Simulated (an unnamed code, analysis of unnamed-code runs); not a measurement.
# Monovacancy in Ni: vacancy formation, PBE-D3(BJ), part 2 of 2

Aim: the vacancy formation of the monovacancy in Ni, to be set beside the measurement. Set-up: PBE-D3(BJ), 64-site cell, PBE-D3(BJ) lattice, 420 eV, k: 3x3x3 Gamma-centred. The model is a cell of 64 host atoms with 1 Ni taken out. The formation energy is the energy of the cell with the vacancy less that of the same number of atoms in the perfect cell.

unnamed code; PBE-D3(BJ), 64-site cell, PBE-D3(BJ) lattice, 420 eV, k: 3x3x3 Gamma-centred.

So far: Set-up; Relaxation, charge 0.

### Step 2. Relaxation, charge 0 (continued)

Level of this step: plane-wave PAW DFT, PBE-D3(BJ); relaxation of all atoms of a defect supercell (unnamed code).

Relaxation path:

| step | energy less that of the first step (eV) | largest force component (eV/Å) |
| --- | --- | --- |
| 1 | 0.0000 | 0.2221 |
| 2 | -0.0399 | 0.1519 |
| 3 | -0.0718 | 0.0085 |
| 4 | -0.0718 | 0.0086 |

Forces are held to the 48 operations that the run works with; a distortion that breaks them can't arise in this run.

The atoms that moved most (Å):

| atom | dx | dy | dz | length |
| --- | --- | --- | --- | --- |
| Ni42 | 0.024 | 0.024 | 0.000 | 0.034 |
| Ni27 | 0.000 | 0.024 | 0.024 | 0.034 |
| Ni39 | 0.024 | 0.000 | 0.024 | 0.034 |
| Ni31 | -0.024 | 0.024 | 0.000 | 0.034 |
| Ni54 | 0.024 | -0.024 | 0.000 | 0.034 |
| Ni45 | 0.000 | 0.024 | -0.024 | 0.034 |
| Ni57 | 0.024 | 0.000 | -0.024 | 0.034 |
| Ni28 | -0.024 | 0.000 | 0.024 | 0.034 |

The atoms nearest to the centre after the run:

| atom | distance (Å) |
| --- | --- |
| Ni42 | 2.426 |
| Ni27 | 2.426 |
| Ni39 | 2.426 |
| Ni31 | 2.426 |
| Ni54 | 2.426 |
| Ni45 | 2.426 |
| Ni57 | 2.426 |
| Ni28 | 2.426 |
| Ni40 | 2.426 |
| Ni43 | 2.426 |
| Ni46 | 2.426 |
| Ni58 | 2.426 |

This step gave:

| Property | Result |
| --- | --- |
| free energy | -367930.2028 eV |
| smearing term TS | -0.01273 eV |
| total moment | 43.92 μB |
| integral of the absolute spin density | 49.87 μB |
| spin contamination | 0.4898 |

The relaxation ends 1.1 meV an atom lower, with a largest force component of 0.0086 eV/Å.

### Step 3. Defect-free supercell

The perfect cell is run with the same cutoff and k-points as the defect cell, so that sampling errors largely cancel in the difference.

This step: plane-wave PAW DFT, PBE-D3(BJ); single point of the defect-free supercell.

System of this step: The cell holds 64 atoms: 64 Ni. Cell: a = 9.840 Å, b = 9.840 Å, c = 9.840 Å, α = 60.0°, β = 60.0°, γ = 60.0°.

The input, host/input.yaml:

```yaml
crystal:
  lattice:
    - [0.0, 6.9576788131, 6.9576788131]
    - [6.9576788131, 0.0, 6.9576788131]
    - [6.9576788131, 6.9576788131, 0.0]
  atoms:
    - { symbol: Ni, position: [0.0, 0.0, 0.0], spin: 0.7 }
    - { symbol: Ni, position: [0.0, 0.0, 0.25], spin: 0.7 }
    - { symbol: Ni, position: [0.0, 0.0, 0.5], spin: 0.7 }
    - { symbol: Ni, position: [0.0, 0.0, 0.75], spin: 0.7 }
    - { symbol: Ni, position: [0.0, 0.25, 0.0], spin: 0.7 }
    - { symbol: Ni, position: [0.0, 0.25, 0.25], spin: 0.7 }
    - { symbol: Ni, position: [0.0, 0.25, 0.5], spin: 0.7 }
    - { symbol: Ni, position: [0.0, 0.25, 0.75], spin: 0.7 }
[... 50 atom lines left out ...]
    - { symbol: Ni, position: [0.75, 0.5, 0.5], spin: 0.7 }
    - { symbol: Ni, position: [0.75, 0.5, 0.75], spin: 0.7 }
    - { symbol: Ni, position: [0.75, 0.75, 0.0], spin: 0.7 }
    - { symbol: Ni, position: [0.75, 0.75, 0.25], spin: 0.7 }
    - { symbol: Ni, position: [0.75, 0.75, 0.5], spin: 0.7 }
    - { symbol: Ni, position: [0.75, 0.75, 0.75], spin: 0.7 }
magnetization:
  spin_polarized: true
basis:
  ecutwfc: 420
  xc_grid: 2
hamiltonian:
  xc: pbe
  dispersion: d3bj
kpoints:
  mp_grid: { grid: [3, 3, 3] }
scf:
  occupations: { method: methfessel_paxton, width: 0.1 }
  max_iter: 120
output:
  forces: true
```

Started as:

```
$ dft run input.yaml --threads 4 --pin off --max-ram 14131MiB --backend cpu --events-out ev --progress --plain --runs-dir out
```

Numbers of over 12 decimals in the logs are rounded to 6 here.

The program printed:

```text
[...]
Crystal: 64 atoms, lattice volume = 673.633 Å³
Basis set: ecut = 420 eV, 13323 PW (Γ), exchange–correlation on 144×144×144 points (8 copies of the dense FFT grid, shifted against one another)
Bands: 719, of which v1, the nominal top of the filled ones, is band 576 counted from 1 (575 counted from 0)
Symmetry: 3072 space group operations
[...]
k-points: 4 of 27
[...]
Starting moments: Σ|m| = 44.8 μB on 64 of 64 sites
[...]
SCF iter   1: F=—  HF=-373721.348728 eV  |F-HF|=—  |Δ(HF+E_count)|=         —  Δρ=9.08e-2 (↑1.19e-2 ↓9.08e-2)  dr2=3.71e1  dr2_m=1.18e1  M=53.546 μB ∫|m|=56.496 μB  β_m=0.30  ethr=3.10e-3  ⟨swp⟩=4.6  Hψ=17088  notcnv=0  defer=145
[...]
SCF iter  15: F=-373772.200132 eV  HF=-373772.200132 eV  |F-HF|=2.21e-8  |Δ(HF+E_count)|=   4.03e-8  S|Δr|=    0.00e0  Δρ=1.95e-6 (↑9.71e-7 ↓1.95e-6)  dr2=1.30e-8  dr2_m=5.13e-9  M=44.615 μB ∫|m|=50.538 μB  ethr=8.68e-12  ⟨swp⟩=2.9  Hψ=18200  notcnv=0
SCF 1 converged in 15 iterations: F = -373772.200132 eV  dr2 = 1.30e-8
[...]
this state was not tested for a lower state beside it, because cold or Methfessel-Paxton smearing, or corrected tetrahedra, fill the levels in a way that the test cannot read (fill_not_monotonic; see scf.lower_state_search)
SCF converged after 15 iterations
Magnetization: 44.6153 μB (598.3077 up, 553.6923 down)
Absolute magnetization: 50.5928 μB (∫|ρ↑−ρ↓|, with the PAW one-centre terms)
[...]
Per-site moments (μB) at R_I (Å): [(0.737079, 1.014713), (0.737079, 1.014713), (0.737079, 1.014713), [... 61 left out ...]
Free energy (F): -373772.200132 eV
[...]
Internal energy: -373772.218697 eV  (E = F + TS)
E sigma→0 (E₀):  -373772.204773 eV
Entropy (-TS):   0.018565 eV (0.290 meV/atom)
Fermi energy:    18.965213 eV
[...]
```

Wall time 5.3 min (4 threads of Arm Neoverse V2, shared host); peak memory 8.3 GiB; 21 min of CPU time.

Read from the output:

| Quantity | Value |
| --- | --- |
| free energy | -373772.2001 eV |
| smearing term TS | -0.01857 eV |
| total moment | 44.62 μB |
| integral of the absolute spin density | 50.59 μB |
| spin contamination | 0.4845 |

The cell carries a net spin moment of 44.62 μB and an absolute one of 50.59 μB.

### Step 4. Outcome

- energy gained by relaxing the atoms: 0.07 eV
- vacancy formation energy at fixed volume, 0 K: 1.81 eV
- moment of the cell: 43.9 μB
- time of the whole chain: 23 min on 4 threads

**Reading.** Vacancy formation energy: computed 1.81 eV, measured 1.6 eV; 0.21 eV above the measurement. The calculation is for 0 K; measured enthalpies come from near the melting point and hold vibrational and anharmonic parts. Semilocal functionals misjudge the energy of a vacancy's internal surface; LDA and PBEsol usually give larger values than PBE.

[Logs are printed without paths, hosts, clocks, repeated set-up lines and the standing remarks that a program may print on its own settings, such as how far it seeks lower states.]

[Hosts, paths, dates, database ids (printed as entryN), source tags and the programs' standing remarks are cut or masked in the printed files.]

[For some hosts the program warned that the k-mesh of the response run may be too coarse for force constants and the static dielectric constant; such warnings are not shown here.]
